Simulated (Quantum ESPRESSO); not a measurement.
# LiC: deformation potentials from strained cells

Wanted: volume and shear deformation potentials of LiC, with elastic constants from the same runs.

Main program and level: Quantum ESPRESSO 7.5; DFT PBEsol, scalar-relativistic, plane waves, PseudoDojo stringent norm-conserving pseudopotentials.

This is a report of a sequence of runs, with most program output left out.

## Step 1: Set-up

Symmetry: Immm, No. 71, orthorhombic system. Conventional cell: a = 3.652 Å, b = 4.831 Å, c = 5.434 Å, α = 90.00°, β = 90.00°, γ = 90.00°. Nearest to Li lie 6 C at 2.21 to 2.40 Å. Nearest to C lie 1 C at 1.23 Å and 6 Li at 2.21 to 2.40 Å. Farther neighbours are not listed.

Structure file:

```cif
data_structure
_symmetry_space_group_name_H-M 'Immm'
_symmetry_Int_Tables_number 71
_cell_length_a 3.6520
_cell_length_b 4.8312
_cell_length_c 5.4344
_cell_angle_alpha 90.000
_cell_angle_beta 90.000
_cell_angle_gamma 90.000
_cell_volume 95.88
loop_
_atom_site_label
_atom_site_type_symbol
_atom_site_symmetry_multiplicity
_atom_site_Wyckoff_symbol
_atom_site_fract_x
_atom_site_fract_y
_atom_site_fract_z
_atom_site_occupancy
Li1 Li 4 j 0.50000 0.00000 0.73600 1
C1 C 4 g 0.50000 0.62690 0.50000 1
```

## Step 2: Ground state

The self-consistent density of the unstrained cell, on which its band runs build.

File scf.in:

```
 &control
    calculation='scf',
    prefix='x',
    outdir='./tmp',
    pseudo_dir='./pseudo',
    tprnfor=.true.,
    tstress=.true.,
 /
 &system
    ibrav=0,
    nat=4,
    ntyp=2,
    ecutwfc=96.0,
    occupations='fixed',
    nbnd=9,
 /
 &electrons
    conv_thr=1.0d-12,
    mixing_beta=0.7,
    electron_maxstep=100,
 /
ATOMIC_SPECIES
 Li      6.9400  Li.upf
 C      12.0110  C.upf
CELL_PARAMETERS angstrom
    -1.826000000    2.415600000    2.717200000
     1.826000000   -2.415600000    2.717200000
     1.826000000    2.415600000   -2.717200000
ATOMIC_POSITIONS crystal
 Li     0.736000000   0.236000000   0.500000000
 Li     0.264000000   0.764000000   0.500000000
 C      0.126900000   0.000000000   0.126900000
 C      0.873100000   0.000000000   0.873100000
K_POINTS automatic
 8 8 8 0 0 0
```

On the command line:

```console
> OMP_NUM_THREADS=1 mpirun -n 4 pw.x -nk 4 -in scf.in > scf.out
```

Run time: 20 s. Hardware: 4 MPI ranks of Arm Neoverse V2, shared host; peak memory 0.1 GiB; 79 s of CPU time.

This step gave:

```yaml
free_energy: -721.2709 eV
energy_per_atom: -180.3177 eV
volume_per_atom: 11.99 Å³
pressure: 1.782 GPa
gap_on_the_ground_state_mesh: 3.431 eV
```

At this level the gap is 3.43 eV on the k-mesh of the self-consistent run, which can miss the band edges.

## Step 3: Curvature at the band edges

Central differences along 13 directions give the curvature at each extremum. Two step lengths are used, which the caption names.

File bands.in:

```
 &control
  verbosity = 'high'
    calculation='bands',
    prefix='x',
    outdir='./tmp',
    pseudo_dir='./pseudo',
 /
 &system
  nbnd = 17
    ibrav=0,
    nat=4,
    ntyp=2,
    ecutwfc=96.0,
    occupations='fixed',
 /
 &electrons
  diago_full_acc = .true.
  diago_thr_init = 1.0d-9
    conv_thr=1.0d-12,
    mixing_beta=0.7,
    electron_maxstep=100,
 /
ATOMIC_SPECIES
 Li      6.9400  Li.upf
 C      12.0110  C.upf
CELL_PARAMETERS angstrom
    -1.826000000    2.415600000    2.717200000
     1.826000000   -2.415600000    2.717200000
     1.826000000    2.415600000   -2.717200000
ATOMIC_POSITIONS crystal
 Li     0.736000000   0.236000000   0.500000000
 Li     0.264000000   0.764000000   0.500000000
 C      0.126900000   0.000000000   0.126900000
 C      0.873100000   0.000000000   0.873100000
K_POINTS crystal
 265
   0.000000000  0.000000000  0.000000000 1
  -0.002324935  0.002324935  0.002324935 1
   0.003075637 -0.003075637  0.003075637 1
   0.003459646  0.003459646 -0.003459646 1
   0.000530827 -0.000530827  0.003818782 1
  -0.003818782  0.003818782 -0.000530827 1
   0.000802362  0.004090317 -0.000802362 1
  -0.004090317 -0.000802362  0.004090317 1
      [... 257 more points cut here ...]
```

On the command line:

```console
> OMP_NUM_THREADS=1 mpirun -n 4 pw.x -nk 4 -in bands.in > bands.out
```

Wall time 45 s (4 MPI ranks); peak memory 0.08 GiB; 3 min of CPU time.

Numbers from this step:

```yaml
gap: 3.431 eV
least_direct_gap_at_the_extrema: 3.695 eV
```

Principal masses from central differences at 0.008 and 0.03 1/Å; none where several bands meet, where no mass tensor could be fitted or where the gap at the point is too small for a parabola; 0.04 and 0.08 1/Å away from Γ, extrapolated to zero step, since the plane-wave count jumps with k. Band extrema:

```csv
band,point,k1,k2,k3,valleys in the zone,degeneracy,E - E_VBM (eV),direct gap there (eV),m1 (m_e),m2 (m_e),m3 (m_e),DOS mass of one valley (m_e),conductivity mass (m_e),non-parabolicity (1/eV)
conduction,Γ,0,0,0,1,1,3.431,3.854,0.473,0.491,1.3,0.67,0.609,-
conduction,T,0,0,-0.5,2,1,3.497,3.695,0.628,0.885,0.931,0.803,0.79,-
conduction,R,0,-0.5,0,2,1,3.677,4.495,0.452,1.43,1.65,1.02,0.853,-
valence,W,0.25,0.25,0.25,2,1,0,4.107,0.921,3.36,4.27,2.36,1.85,-
valence,"(0.16,-0.16,0.37)",0.1612,-0.1612,0.3709,4,1,-0.063,4.968,0.924,3.53,4.43,2.44,1.89,-
```

The refined gap is 3.431 eV, within a few meV of the value on the ground-state mesh.

## Step 4: Ground state of the strained cell: uniform, +1 %

Uniform scaling of the cell gives the volume potentials and the stiffness against it.

The cell differs from the one that the last finished run ended in (a 4.068 → 4.109 Å, b 4.068 → 4.109 Å, c 4.068 → 4.109 Å).

File relax.in:

```
 &control
    calculation='relax',
    prefix='x',
    outdir='./tmp',
    pseudo_dir='./pseudo',
    tprnfor=.true.,
    tstress=.true.,
    forc_conv_thr=1.5d-04,
    etot_conv_thr=1.0d-06,
    nstep=40,
 /
 &system
    ibrav=0,
    nat=4,
    ntyp=2,
    ecutwfc=96.0,
    occupations='fixed',
    nbnd=9,
 /
 &electrons
    conv_thr=1.0d-10,
    mixing_beta=0.7,
    electron_maxstep=100,
 /
 &ions
 /
ATOMIC_SPECIES
 Li      6.9400  Li.upf
 C      12.0110  C.upf
CELL_PARAMETERS angstrom
    -1.844260000    2.439756000    2.744372000
     1.844260000   -2.439756000    2.744372000
     1.844260000    2.439756000   -2.744372000
ATOMIC_POSITIONS crystal
 Li     0.736000000   0.236000000   0.500000000
 Li     0.264000000   0.764000000   0.500000000
 C      0.126900000   0.000000000   0.126900000
 C      0.873100000   0.000000000   0.873100000
K_POINTS automatic
 6 6 6 0 0 0
```

On the command line:

```console
> OMP_NUM_THREADS=1 mpirun -n 4 pw.x -nk 4 -in relax.in > relax.out
```

The job ended after 75 s (4 MPI ranks; peak memory 0.14 GiB; 5 min of CPU time).

Relaxation path:

```
step  energy less that of the first step (eV)  largest force (eV/Å)
   1                                   0.0000                1.9213
   2                                   0.0865                3.6722
   3                                  -0.0217                0.1527
   4                                  -0.0219                0.0347
   5                                  -0.0219                0.0297
   6                                  -0.0220                0.0377
   7                                  -0.0221                0.0392
   8                                  -0.0221                0.0252
   9                                  -0.0221                0.0075
  10                                  -0.0221                0.0007
```

The atoms that moved most (Å):

```csv
atom,dx,dy,dz,length
C3,0.000,0.012,0.000,0.012
C4,0.000,-0.012,0.000,0.012
Li2,0.000,0.000,-0.009,0.009
Li1,0.000,0.000,0.009,0.009
```

The relaxed structure:

```xyz
4
Lattice="-1.8443 2.4398 2.7444 1.8443 -2.4398 2.7444 1.8443 2.4398 -2.7444" Properties=species:S:1:pos:R:3 pbc="T T T"
Li    0.0000    2.4398    1.3040
Li    1.8443    0.0000    1.4404
C     0.0000    0.6309    0.0000
C     0.0000    4.2486    0.0000
```

The relaxation ends 5.5 meV an atom lower, with a largest force of 7.1e-4 eV/Å.

## Step 5: Strained cell: uniform, +1 %

The levels at the band extrema in this cell.

File bands.in:

```
 &control
  verbosity = 'high'
    calculation='bands',
    prefix='x',
    outdir='./tmp',
    pseudo_dir='./pseudo',
 /
 &system
  nbnd = 14
    ibrav=0,
    nat=4,
    ntyp=2,
    ecutwfc=96.0,
    occupations='fixed',
 /
 &electrons
  diago_full_acc = .true.
  diago_thr_init = 1.0d-9
    conv_thr=1.0d-10,
    mixing_beta=0.7,
    electron_maxstep=100,
 /
 ATOMIC_SPECIES
 Li      6.9400  Li.upf
 C      12.0110  C.upf
CELL_PARAMETERS angstrom
    -1.844260000    2.439756000    2.744372000
     1.844260000   -2.439756000    2.744372000
     1.844260000    2.439756000   -2.744372000
ATOMIC_POSITIONS crystal
 Li     0.737576483   0.237576483   0.500000000
 Li     0.262423517   0.762423517   0.500000000
 C      0.129291830   0.000000000   0.129291830
 C      0.870708170   0.000000000   0.870708170
K_POINTS crystal
 6
   0.000000000  0.000000000  0.000000000 1
   0.500000000  0.500000000  0.000000000 1
   0.000000000  0.000000000  0.500000000 1
   0.500000000  0.000000000  0.500000000 1
   0.000000000  0.500000000  0.000000000 1
   0.250000000  0.250000000  0.250000000 1
```

On the command line:

```console
> OMP_NUM_THREADS=1 mpirun -n 4 pw.x -nk 4 -in bands.in > bands.out
```

The job ended after 2 s (4 MPI ranks; peak memory 0.14 GiB).

From the highest filled level of the list; bands 1 to 7 are filled. Levels at the listed points:

```
  k1    k2    k3  band 5 (eV)  band 6 (eV)  band 7 (eV)  band 8 (eV)  band 9 (eV)  band 10 (eV)
   0     0     0       -1.835      -0.4496      -0.3278        3.272         6.37         7.307
 0.5   0.5     0       -1.951       -1.438      -0.1871        3.368        5.348         9.907
   0     0   0.5       -1.951       -1.438      -0.1871        3.368        5.348         9.907
 0.5     0   0.5       -2.696      -0.9003      -0.8347        3.513         7.15         7.876
   0   0.5     0       -2.696      -0.9003      -0.8347        3.513         7.15         7.876
0.25  0.25  0.25       -2.125       -1.746            0        3.987        5.714         9.207
```

## Step 6: Ground state of the strained cell: uniform, -1 %

The opposite sign, so that central differences cancel the even orders.

The cell differs from the one that the last finished run ended in (a 4.109 → 4.028 Å, b 4.109 → 4.028 Å, c 4.109 → 4.028 Å).

Changes to relax.in since step 4:

```diff
@@ -30,5 +30,5 @@
 CELL_PARAMETERS angstrom
-    -1.844260000    2.439756000    2.744372000
-     1.844260000   -2.439756000    2.744372000
-     1.844260000    2.439756000   -2.744372000
+    -1.807740000    2.391444000    2.690028000
+     1.807740000   -2.391444000    2.690028000
+     1.807740000    2.391444000   -2.690028000
 ATOMIC_POSITIONS crystal
```

On the command line:

```console
> OMP_NUM_THREADS=1 mpirun -n 4 pw.x -nk 4 -in relax.in > relax.out
```

Elapsed: 60 s, on 4 MPI ranks; peak memory 0.14 GiB.

Step by step:

```
step  energy less that of the first step (eV)  largest force (eV/Å)
   1                                   0.0000                4.0244
   2                                   0.3712                6.7383
   3                                  -0.0836                0.6455
   4                                  -0.0865                0.0822
   5                                  -0.0868                0.0573
   6                                  -0.0871                0.0954
   7                                  -0.0873                0.0936
   8                                  -0.0874                0.0347
   9                                  -0.0874                0.0078
  10                                  -0.0874                0.0001
```

The atoms that moved most (Å):

| atom | dx | dy | dz | length |
| --- | --- | --- | --- | --- |
| C3 | 0.000 | 0.023 | 0.000 | 0.023 |
| C4 | 0.000 | -0.023 | 0.000 | 0.023 |
| Li1 | 0.000 | 0.000 | 0.015 | 0.015 |
| Li2 | 0.000 | 0.000 | -0.015 | 0.015 |

Final coordinates:

```xyz
4
Lattice="-1.8077 2.3914 2.6900 1.8077 -2.3914 2.6900 1.8077 2.3914 -2.6900" Properties=species:S:1:pos:R:3 pbc="T T T"
Li    0.0000    2.3914    1.2842
Li    1.8077    0.0000    1.4058
C     0.0000    0.6295    0.0000
C     0.0000    4.1534    0.0000
```

The relaxation ends 22 meV an atom lower, with a largest force of 1.1e-4 eV/Å.

## Step 7: Strained cell: uniform, -1 %

Changes to bands.in since step 5:

```diff
@@ -26,10 +26,10 @@
 CELL_PARAMETERS angstrom
-    -1.844260000    2.439756000    2.744372000
-     1.844260000   -2.439756000    2.744372000
-     1.844260000    2.439756000   -2.744372000
+    -1.807740000    2.391444000    2.690028000
+     1.807740000   -2.391444000    2.690028000
+     1.807740000    2.391444000   -2.690028000
 ATOMIC_POSITIONS crystal
- Li     0.737576483   0.237576483   0.500000000
- Li     0.262423517   0.762423517   0.500000000
- C      0.129291830   0.000000000   0.129291830
- C      0.870708170   0.000000000   0.870708170
+ Li     0.738704266   0.238704266   0.500000000
+ Li     0.261295734   0.761295734   0.500000000
+ C      0.131612836   0.000000000   0.131612836
+ C      0.868387164   0.000000000   0.868387164
 K_POINTS crystal
```

On the command line:

```console
> OMP_NUM_THREADS=1 mpirun -n 4 pw.x -nk 4 -in bands.in > bands.out
```

Elapsed: 1.9 s, on 4 MPI ranks; peak memory 0.14 GiB.

From the highest filled level of the list; bands 1 to 7 are filled. Levels at the listed points:

```
  k1    k2    k3  band 5 (eV)  band 6 (eV)  band 7 (eV)  band 8 (eV)  band 9 (eV)  band 10 (eV)
   0     0     0       -1.932      -0.4517      -0.3287        3.161        6.396         7.566
 0.5   0.5     0       -2.063        -1.54      -0.2168        3.307        5.373         10.19
   0     0   0.5       -2.063        -1.54      -0.2168        3.307        5.373         10.19
 0.5     0   0.5       -2.753      -0.9479      -0.8984        3.401        7.228         8.127
   0   0.5     0       -2.753      -0.9479      -0.8984        3.401        7.228         8.127
0.25  0.25  0.25       -2.254        -1.89            0        3.969        5.753          9.47
```

## Step 8: Ground state of the strained cell: along x, +1 %

A stretch along x gives the potentials and stresses for that axis.

The cell differs from the one that the last finished run ended in (a 4.028 → 4.077 Å, b 4.028 → 4.077 Å, c 4.028 → 4.077 Å, α 126.7 → 126.2°, γ 96.2 → 96.4°).

Changes to relax.in since step 6:

```diff
@@ -30,5 +30,5 @@
 CELL_PARAMETERS angstrom
-    -1.807740000    2.391444000    2.690028000
-     1.807740000   -2.391444000    2.690028000
-     1.807740000    2.391444000   -2.690028000
+    -1.844260000    2.415600000    2.717200000
+     1.844260000   -2.415600000    2.717200000
+     1.844260000    2.415600000   -2.717200000
 ATOMIC_POSITIONS crystal
```

On the command line:

```console
> OMP_NUM_THREADS=1 mpirun -n 4 pw.x -nk 4 -in relax.in > relax.out
```

Elapsed: 82 s, on 4 MPI ranks; peak memory 0.14 GiB.

Relaxation path:

| step | energy less that of the first step (eV) | largest force (eV/Å) |
| --- | --- | --- |
| 1 | 0.0000 | 2.9496 |
| 2 | 0.2022 | 5.2917 |
| 3 | -0.0480 | 0.3538 |
| 4 | -0.0489 | 0.0547 |
| 5 | -0.0491 | 0.0471 |
| 6 | -0.0492 | 0.0519 |
| 7 | -0.0494 | 0.0585 |
| 8 | -0.0495 | 0.0431 |
| 9 | -0.0496 | 0.0140 |
| 10 | -0.0496 | 0.0050 |
| 11 | -0.0496 | 0.0000 |

The atoms that moved most (Å):

```
atom     dx      dy      dz  length
  C4  0.000  -0.017   0.000   0.017
  C3  0.000   0.017   0.000   0.017
 Li2  0.000   0.000  -0.013   0.013
 Li1  0.000   0.000   0.013   0.013
```

The relaxation ends 12 meV an atom lower, with a largest force of 3.6e-5 eV/Å.

## Step 9: Strained cell: along x, +1 %

Changes to bands.in since step 7:

```diff
@@ -26,10 +26,10 @@
 CELL_PARAMETERS angstrom
-    -1.807740000    2.391444000    2.690028000
-     1.807740000   -2.391444000    2.690028000
-     1.807740000    2.391444000   -2.690028000
+    -1.844260000    2.415600000    2.717200000
+     1.844260000   -2.415600000    2.717200000
+     1.844260000    2.415600000   -2.717200000
 ATOMIC_POSITIONS crystal
- Li     0.738704266   0.238704266   0.500000000
- Li     0.261295734   0.761295734   0.500000000
- C      0.131612836   0.000000000   0.131612836
- C      0.868387164   0.000000000   0.868387164
+ Li     0.738351554   0.238351554   0.500000000
+ Li     0.261648446   0.761648446   0.500000000
+ C      0.130461155   0.000000000   0.130461155
+ C      0.869538845   0.000000000   0.869538845
 K_POINTS crystal
```

On the command line:

```console
> OMP_NUM_THREADS=1 mpirun -n 4 pw.x -nk 4 -in bands.in > bands.out
```

Run time: 2 s. Hardware: 4 MPI ranks; peak memory 0.14 GiB; 7.8 s of CPU time.

From the highest filled level of the list; bands 1 to 7 are filled. Levels at the listed points:

| k1 | k2 | k3 | band 5 (eV) | band 6 (eV) | band 7 (eV) | band 8 (eV) | band 9 (eV) | band 10 (eV) |
| --- | --- | --- | --- | --- | --- | --- | --- | --- |
| 0 | 0 | 0 | -1.864 | -0.4358 | -0.3504 | 3.269 | 6.339 | 7.311 |
| 0.5 | 0.5 | 0 | -1.97 | -1.463 | -0.1986 | 3.36 | 5.359 | 10.05 |
| 0 | 0 | 0.5 | -1.97 | -1.463 | -0.1986 | 3.36 | 5.359 | 10.05 |
| 0.5 | 0 | 0.5 | -2.741 | -0.896 | -0.8733 | 3.485 | 7.199 | 7.981 |
| 0 | 0.5 | 0 | -2.741 | -0.896 | -0.8733 | 3.485 | 7.199 | 7.981 |
| 0.25 | 0.25 | 0.25 | -2.151 | -1.791 | 0 | 4.002 | 5.733 | 9.338 |

## Step 10: Ground state of the strained cell: along x, -1 %

The same strain reversed: the difference of the two runs gives the linear term.

The cell differs from the one that the last finished run ended in (a 4.077 → 4.060 Å, b 4.077 → 4.060 Å, c 4.077 → 4.060 Å, α 126.2 → 127.1°, β 107.3 → 107.0°, γ 96.4 → 96.0°).

Changes to relax.in since step 8:

```diff
@@ -30,5 +30,5 @@
 CELL_PARAMETERS angstrom
-    -1.844260000    2.415600000    2.717200000
-     1.844260000   -2.415600000    2.717200000
-     1.844260000    2.415600000   -2.717200000
+    -1.807740000    2.415600000    2.717200000
+     1.807740000   -2.415600000    2.717200000
+     1.807740000    2.415600000   -2.717200000
 ATOMIC_POSITIONS crystal
```

On the command line:

```console
> OMP_NUM_THREADS=1 mpirun -n 4 pw.x -nk 4 -in relax.in > relax.out
```

The job ended after 62 s (4 MPI ranks; peak memory 0.14 GiB).

The steps of the relaxation:

| step | energy less that of the first step (eV) | largest force (eV/Å) |
| --- | --- | --- |
| 1 | 0.0000 | 2.9230 |
| 2 | 0.1988 | 5.2531 |
| 3 | -0.0472 | 0.3476 |
| 4 | -0.0480 | 0.0424 |
| 5 | -0.0481 | 0.0367 |
| 6 | -0.0482 | 0.0369 |
| 7 | -0.0483 | 0.0436 |
| 8 | -0.0484 | 0.0346 |
| 9 | -0.0484 | 0.0119 |
| 10 | -0.0484 | 0.0037 |

The atoms that moved most (Å):

| atom | dx | dy | dz | length |
| --- | --- | --- | --- | --- |
| C4 | 0.000 | -0.017 | 0.000 | 0.017 |
| C3 | 0.000 | 0.017 | 0.000 | 0.017 |
| Li2 | 0.000 | 0.000 | -0.010 | 0.010 |
| Li1 | 0.000 | 0.000 | 0.010 | 0.010 |

The relaxation ends 12 meV an atom lower, with a largest force of 0.0037 eV/Å.

## Step 11: Strained cell: along x, -1 %

Changes to bands.in since step 9:

```diff
@@ -26,10 +26,10 @@
 CELL_PARAMETERS angstrom
-    -1.844260000    2.415600000    2.717200000
-     1.844260000   -2.415600000    2.717200000
-     1.844260000    2.415600000   -2.717200000
+    -1.807740000    2.415600000    2.717200000
+     1.807740000   -2.415600000    2.717200000
+     1.807740000    2.415600000   -2.717200000
 ATOMIC_POSITIONS crystal
- Li     0.738351554   0.238351554   0.500000000
- Li     0.261648446   0.761648446   0.500000000
- C      0.130461155   0.000000000   0.130461155
- C      0.869538845   0.000000000   0.869538845
+ Li     0.737799259   0.237799259   0.500000000
+ Li     0.262200741   0.762200741   0.500000000
+ C      0.130421560   0.000000000   0.130421560
+ C      0.869578440   0.000000000   0.869578440
 K_POINTS crystal
```

On the command line:

```console
> OMP_NUM_THREADS=1 mpirun -n 4 pw.x -nk 4 -in bands.in > bands.out
```

The job ended after 1.8 s (4 MPI ranks; peak memory 0.14 GiB; 7 s of CPU time).

From the highest filled level of the list; bands 1 to 7 are filled. Levels at the listed points:

| k1 | k2 | k3 | band 5 (eV) | band 6 (eV) | band 7 (eV) | band 8 (eV) | band 9 (eV) | band 10 (eV) |
| --- | --- | --- | --- | --- | --- | --- | --- | --- |
| 0 | 0 | 0 | -1.901 | -0.4654 | -0.3021 | 3.167 | 6.43 | 7.563 |
| 0.5 | 0.5 | 0 | -2.042 | -1.511 | -0.2039 | 3.316 | 5.364 | 10.04 |
| 0 | 0 | 0.5 | -2.042 | -1.511 | -0.2039 | 3.316 | 5.364 | 10.04 |
| 0.5 | 0 | 0.5 | -2.74 | -0.9503 | -0.8573 | 3.433 | 7.179 | 8.019 |
| 0 | 0.5 | 0 | -2.74 | -0.9503 | -0.8573 | 3.433 | 7.179 | 8.019 |
| 0.25 | 0.25 | 0.25 | -2.225 | -1.841 | 0 | 3.955 | 5.736 | 9.336 |

## Step 12: Ground state of the strained cell: along y, +1 %

A stretch along y gives the potentials and stresses for that axis.

The cell differs from the one that the last finished run ended in (a 4.060 → 4.083 Å, b 4.060 → 4.083 Å, c 4.060 → 4.083 Å, α 127.1 → 126.9°, β 107.0 → 106.6°, γ 96.0 → 96.6°).

Changes to relax.in since step 10:

```diff
@@ -30,5 +30,5 @@
 CELL_PARAMETERS angstrom
-    -1.807740000    2.415600000    2.717200000
-     1.807740000   -2.415600000    2.717200000
-     1.807740000    2.415600000   -2.717200000
+    -1.826000000    2.439756000    2.717200000
+     1.826000000   -2.439756000    2.717200000
+     1.826000000    2.439756000   -2.717200000
 ATOMIC_POSITIONS crystal
```

On the command line:

```console
> OMP_NUM_THREADS=1 mpirun -n 4 pw.x -nk 4 -in relax.in > relax.out
```

Run time: 75 s. Hardware: 4 MPI ranks; peak memory 0.14 GiB.

The relaxation ends 5.4 meV an atom lower, with a largest force of 0.0015 eV/Å.

[end of part 1 of 2]

[Launcher and loader lines and one remark on files are left out of these logs.]

[Logs are printed without paths, hosts, clocks, repeated set-up lines and the standing remarks that a program may print on its own settings, such as how far it seeks lower states.]

[Hosts, paths, dates, database ids (printed as entryN), source tags and the programs' standing remarks are cut or masked in the printed files.]
